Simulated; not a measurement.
## Na2H2Pd (model structure): what the settings do to the optical spectrum

Settings are changed, step by step, from a base run on Na2H2Pd (model structure). The cell was made here by substitution or stacking, whether or not such a phase is known.

Main program and level: unnamed code; DFT, PBE, plane-wave PAW, default files, scalar-relativistic, independent-particle optical response without local fields.

## 1. The starting structure

The cell holds 5 atoms: 1 Pd, 2 Na and 2 H. Its edges and angles: a = 3.540 Å, b = 5.006 Å, c = 31.490 Å, α = 90.0°, β = 90.0°, γ = 45.0°. All Li replaced by Na in a single layer of Li2H2Pd. Vacuum lies along c. The height across the vacuum is the one that the program set for its solve, not the one typed.

## 2. Relaxation

The structure was built or cut out here, so it is relaxed before any spectrum is computed.

This step: DFT, PBE, plane-wave PAW, default files, scalar-relativistic, relaxation.

input.yaml

```yaml
crystal:
  lattice:
    - [3.53967735, 0.0, 0.0]
    - [3.53967735, 3.53967735, 0.0]
    - [0.0, 0.0, 19.34437535]
  atoms:
    - { symbol: Pd, position: [0.0, 0.0, 0.5] }
    - { symbol: Na, position: [0.0, 0.5, 0.41167298] }
    - { symbol: Na, position: [0.0, 0.5, 0.58832702] }
    - { symbol: H, position: [0.0, 0.0, 0.40061882] }
    - { symbol: H, position: [0.0, 0.0, 0.59938118] }
  periodic: [true, true, false]
kpoints:
  mp_grid: { grid: [11, 11, 1] }
scf:
  occupations: { method: fermi_dirac, width: 0.05 }
hamiltonian:
  xc: pbe
  pseudopotentials: { kind: paw }
output:
  forces: true
  stress: true
relax:
  f_tol: 0.02
  max_steps: 50
  cell: {}
```

Started as:

```bash
> dft run input.yaml --threads 4 --pin off --max-ram 8192MiB --backend cpu --events-out ev --progress --plain --runs-dir out
```

Numbers of over 12 decimals in the logs are rounded to 6 here.

What it wrote:

```text
[...]
cell:  # Å, volume = 392.4634 Å³
    - [3.530321, 0, 0.0]
    - [3.530321, 3.530321, 0.0]
    - [0.0, 0.0, 31.489867]
  atoms:
    - { symbol: Pd, position: [0, 0, 0.307152] }
    - { symbol: Na, position: [0.0, 0.500000, 0.256989] }
    - { symbol: Na, position: [0.0, 0.500000, 0.357315] }
    - { symbol: H, position: [0, 0, 0.253145] }
    - { symbol: H, position: [0, 0, 0.361160] }
[key lines of the parts left out:]
SCF converged after 6 iterations
Free energy (F): -9978.508208 eV
Fermi energy:    -1.649336 eV
P = ½ c Tr σ = -0.0037 N/m
```

It took 14 s on 4 threads of Intel Xeon 6975P-C (Granite Rapids), shared host; peak memory 0.81 GiB; 48 s of CPU time.

With the open boundary the program solves in a cell lengthened to 31.5 Å along the normal; volumes below are of that cell.

Relaxation path:

```tsv
step	energy less that of the first step (eV)	largest force component (eV/Å)	volume (Å³)
1	0.0000	1.1625	394.55
2	-0.3211	0.2103	392.73
3	-0.2900	0.4080	394.58
4	-0.3404	0.0726	393.14
5	-0.3419	0.0341	392.71
6	-0.3421	0.0031	392.46
7*	-0.3419	0.0031	392.46
```

Relaxation steps marked * repeat the geometry before them on a plane-wave basis chosen anew for their cell, so energy and pressure can jump there. Relaxation step 3 was tried and not accepted.

Forces are held to the 16 operations that the run works with; a distortion that breaks them can't arise in this run.

```tsv
cell as run	before	after	change
a (Å)	3.540	3.530	-0.3 %
b (Å)	5.006	4.993	-0.3 %
```

The atoms that moved most (Å, along periodic axes as changes of fractional coordinates times the final cell, across vacuum about the mean position):

```tsv
atom	dx	dy	dz	length
H5	0.000	0.000	-0.222	0.222
H4	0.000	0.000	0.222	0.222
Na3	0.000	0.000	-0.129	0.129
Na2	0.000	0.000	0.129	0.129
```

The relaxed structure:

```xyz
5
Lattice="3.5303 0.0000 0.0000 3.5303 3.5303 0.0000 0.0000 0.0000 31.4899" Properties=species:S:1:pos:R:3
Pd    0.0000    0.0000    9.6722
Na    1.7652    1.7652    8.0926
Na    1.7652    1.7652   11.2518
H     0.0000    0.0000    7.9715
H     0.0000    0.0000   11.3729
```

The relaxation ends with a largest force component of 0.0031 eV/Å.

## 3. Spectrum

With the density converged, the vertical transitions are summed over the zone.

This step: DFT, PBE, plane-wave PAW, default files, scalar-relativistic, independent-particle optical response without local fields.

input.yaml

```yaml
crystal:
  lattice:
    - [3.5303208313, 0.0, 0.0]
    - [3.5303208313, 3.5303208313, 0.0]
    - [0.0, 0.0, 18.4]
  atoms:
    - { symbol: Pd, position: [0.0, 0.0, 0.5] }
    - { symbol: Na, position: [0.0, 0.5, 0.414150887] }
    - { symbol: Na, position: [0.0, 0.5, 0.585849113] }
    - { symbol: H, position: [0.0, 0.0, 0.4075708304] }
    - { symbol: H, position: [0.0, 0.0, 0.5924291696] }
kpoints:
  mp_grid: { grid: [14, 14, 1] }
scf:
  occupations: { method: fermi_dirac, width: 0.05 }
hamiltonian:
  xc: pbe
  pseudopotentials: { kind: paw }
output:
  optics:
    e_range: [0, 15]
    de: 0.05
    sigma: 0.1
    drude_damping: 0.1
    nscf_kmesh: { grid: [20, 20, 1] }
    bands: { spectra_wanted_up_to: 15 }
```

What it wrote:

```text
[...]
Crystal: 5 atoms, lattice volume = 229.322 Å³
Basis set: ecut = 420 eV, 4457 PW (Γ)
Bands: 24, of which v1, the nominal top of the filled ones, is band 19 counted from 1 (18 counted from 0)
[...]
k-points: 36 of 196
[...]
SCF 1 converged in 9 iterations: F = -9978.514576 eV  dr2 = 1.06e-12
[...]
SCF converged after 9 iterations
Free energy (F): -9978.514576 eV
[...]
Fermi energy:    0.746611 eV
[...]
(head of the table of spectra)
# intraband_term = drude
# n_periodic_directions = 3
# eps1_interband_at_0(xx yy zz xy xz yz) = 6.658779 6.658779 2.160255 0.000000 0.000000 0.000000
# eps1_interband_at_0_completed(xx yy zz) = 6.700506 6.700506 2.198773
# k_sum = mesh_cells
# eps2_relative_error = 0.0033
# drude_weight_relative_error = 0.0041
# eps1_interband_at_0_relative_error = 0.0081
# f_sum_interband_n_eff(xx yy zz) = 12.735623 12.735623 14.012055
# f_sum_interband_n_eff_momentum_only(xx yy zz) = 8.682156 8.682156 9.507285
# fermi_ev = 0.796525
# fermi_mp_grid = 20 20 1
# fermi_mp_shift = 0 0 0
# occupation_method = fermi_dirac
# smearing_width_ev = 5e-2
# drude_damping_ev = 1e-1
# drude_plasma_energy_squared_ev2(xx yy zz xy xz yz) = 3.302349 3.302349 0.000003 0.000000 0.000000 0.000000
# drude_plasma_energy_ev(xx yy zz) = 1.817237 1.817237 0.001596
# f_sum_intraband_n_eff(xx yy zz) = 0.549230 0.549230 0.000000
# f_sum_n_eff(xx yy zz) = 13.284853 13.284853 14.012055 of n_electrons = 38.000000
```

The job ended after 41 s (4 threads; peak memory 2.5 GiB; 2.6 min of CPU time).

Read-outs, printed or worked out from the files:

```
strongest absorbance peak                           : 5.958 eV
peak absorbance                                     : 7.785 %
bands summed                                        : 82
spectra valid up to                                 : 22.11 eV
program's estimate of the k-sum error in Im epsilon : 0.33 %
electrons in the f-sum                              : 13.28
```

The absorbance of the free sheet, E ∥ x or y has structure finer than the step of the table below, so its rows give means over 0.5 eV, whole bins alone (the curve runs from 0.3 to 15 eV). Peaks (eV: height): 1.60: 7.68, 5.95: 7.77, 7.80: 5.23, 10.50: 5.74.

Table of absorbance of the free sheet, E ∥ x or y by photon energy; means over each step:

photon energy (eV), absorbance of the free sheet, E ∥ x or y (%) and a bar from the least value:
```
      1.0       5.55 ########################
      1.5       6.61 ##############################
      2.0       3.54 #############
      2.5       2.08 #####
      3.0       2.10 #####
      3.5       1.85 ####
      4.0       1.42 ##
      4.5       1.13 
      5.0       1.21 
      5.5       1.35 #
      6.0       5.54 ########################
      6.5       3.72 ##############
      7.0       3.26 ############
      7.5       4.46 ##################
      8.0       4.09 ################
      8.5       3.80 ###############
      9.0       4.57 ###################
      9.5       4.82 ####################
     10.0       4.68 ###################
     10.5       5.35 #######################
     11.0       5.01 #####################
     11.5       3.75 ##############
     12.0       2.97 ##########
     12.5       2.96 ##########
     13.0       2.95 ##########
     13.5       2.99 ##########
     14.0       2.81 #########
     14.5       2.87 #########
```

## 4. Functional r2SCAN

The geometry of step 3 again, with the functional and the cutoff changed.

One rung up from the GGA: a meta-GGA.

This step: DFT, r2SCAN, plane-wave PAW, default files, scalar-relativistic, independent-particle optical response without local fields.

input.yaml: that of step 3 with these lines changed.

```diff
@@ -16,3 +16,3 @@
 hamiltonian:
-  xc: pbe
+  xc: r2scan
   pseudopotentials: { kind: paw }
```

Total energies of two functionals don't compare. The cutoff isn't typed and follows the default for these files.

What it wrote:

```text
[...]
Crystal: 5 atoms, lattice volume = 229.322 Å³
Basis set: ecut = 500 eV, 5891 PW (Γ), exchange–correlation on 108×160×540 points (64 copies of the dense FFT grid, shifted against one another)
Bands: 24, of which v1, the nominal top of the filled ones, is band 19 counted from 1 (18 counted from 0)
[...]
k-points: 36 of 196
[...]
SCF 1 converged in 10 iterations: F = -9996.151242 eV  dr2 = 1.61e-12
[...]
SCF converged after 10 iterations
Free energy (F): -9996.151242 eV
[...]
Fermi energy:    0.878473 eV
[...]
(head of the table of spectra)
# intraband_term = drude
# n_periodic_directions = 3
[...]
# eps1_interband_at_0_completed(xx yy zz) = 5.865102 5.865102 2.042168
# k_sum = mesh_cells
# eps2_relative_error = 0.0025
# drude_weight_relative_error = 0.0070
# eps1_interband_at_0_relative_error = 0.0063
# f_sum_interband_n_eff(xx yy zz) = 13.213441 13.213441 14.253942
# f_sum_interband_n_eff_momentum_only(xx yy zz) = 8.304967 8.304967 8.938928
# fermi_ev = 0.920335
# fermi_mp_grid = 20 20 1
# fermi_mp_shift = 0 0 0
# occupation_method = fermi_dirac
# smearing_width_ev = 5e-2
# drude_damping_ev = 1e-1
[...]
# drude_plasma_energy_ev(xx yy zz) = 1.450436 1.450436 0.001554
# f_sum_intraband_n_eff(xx yy zz) = 0.349888 0.349888 0.000000
# f_sum_n_eff(xx yy zz) = 13.563329 13.563329 14.253943 of n_electrons = 38.000000
```

Run time: 88 s. Hardware: 4 threads; peak memory 3.3 GiB; 5.6 min of CPU time.

This step gave:

```
strongest absorbance peak                           : 1.839 eV
peak absorbance                                     : 9.255 %
spectra valid up to                                 : 22.76 eV
program's estimate of the k-sum error in Im epsilon : 0.25 %
electrons in the f-sum                              : 13.56
```

The absorbance of the free sheet has structure finer than the step of the table below, so its rows give means over 0.5 eV, whole bins alone (the curve runs from 0.3 to 15 eV). Peaks (eV: height): base run 1.60: 7.68, 5.95: 7.77, 7.80: 5.23, 10.50: 5.74; functional r2SCAN 1.85: 9.23, 6.65: 7.43, 8.35: 5.29, 11.25: 5.86.

The runs together. The absorbance of the free sheet by photon energy; means over each step:

```tsv
photon energy (eV)	base run (%)	functional r2SCAN (%)
1.0	5.55	5.60
1.5	6.61	6.13
2.0	3.54	6.45
2.5	2.08	2.87
3.0	2.10	2.06
3.5	1.85	2.17
4.0	1.42	1.75
4.5	1.13	1.13
5.0	1.21	1.04
5.5	1.35	1.00
6.0	5.54	1.24
6.5	3.72	4.30
7.0	3.26	4.33
7.5	4.46	3.55
8.0	4.09	4.01
8.5	3.80	4.60
9.0	4.57	3.98
9.5	4.82	4.46
10.0	4.68	5.04
10.5	5.35	4.80
11.0	5.01	5.19
11.5	3.75	5.29
12.0	2.97	4.74
12.5	2.96	3.15
13.0	2.95	3.08
13.5	2.99	2.96
14.0	2.81	3.09
14.5	2.87	3.05
```

The strongest peak, at 5.96 eV before, now lies at 1.84 eV, at 2.1 times the base run's time.

## 5. What came out

| Item | Value |
| --- | --- |
| strongest absorbance peak | 5.96 eV |
| peak absorbance | 7.79 % |

In words: In the base run the highest peak of the absorbance, the carriers’ rise at the lowest energies apart, is 7.8 % of normally incident light, at 5.96 eV (E ∥ x, up to 15 eV). The carriers' damping of 0.1 eV is typed, not computed; it shapes the response at the lowest energies. In the base run the cell is 18.4 Å high, and the in-plane polarisability is (ε − 1) times that height over 4π; a run in another cell uses its own height. The Fermi-Dirac width of 0.05 eV acts as an electron temperature of 580 K in the carriers' term.

[Logs are printed without paths, hosts, clocks, repeated set-up lines and the standing remarks that a program may print on its own settings, such as how far it seeks lower states.]

[Hosts, paths, dates, database ids (printed as entryN), source tags and the programs' standing remarks are cut or masked in the printed files.]
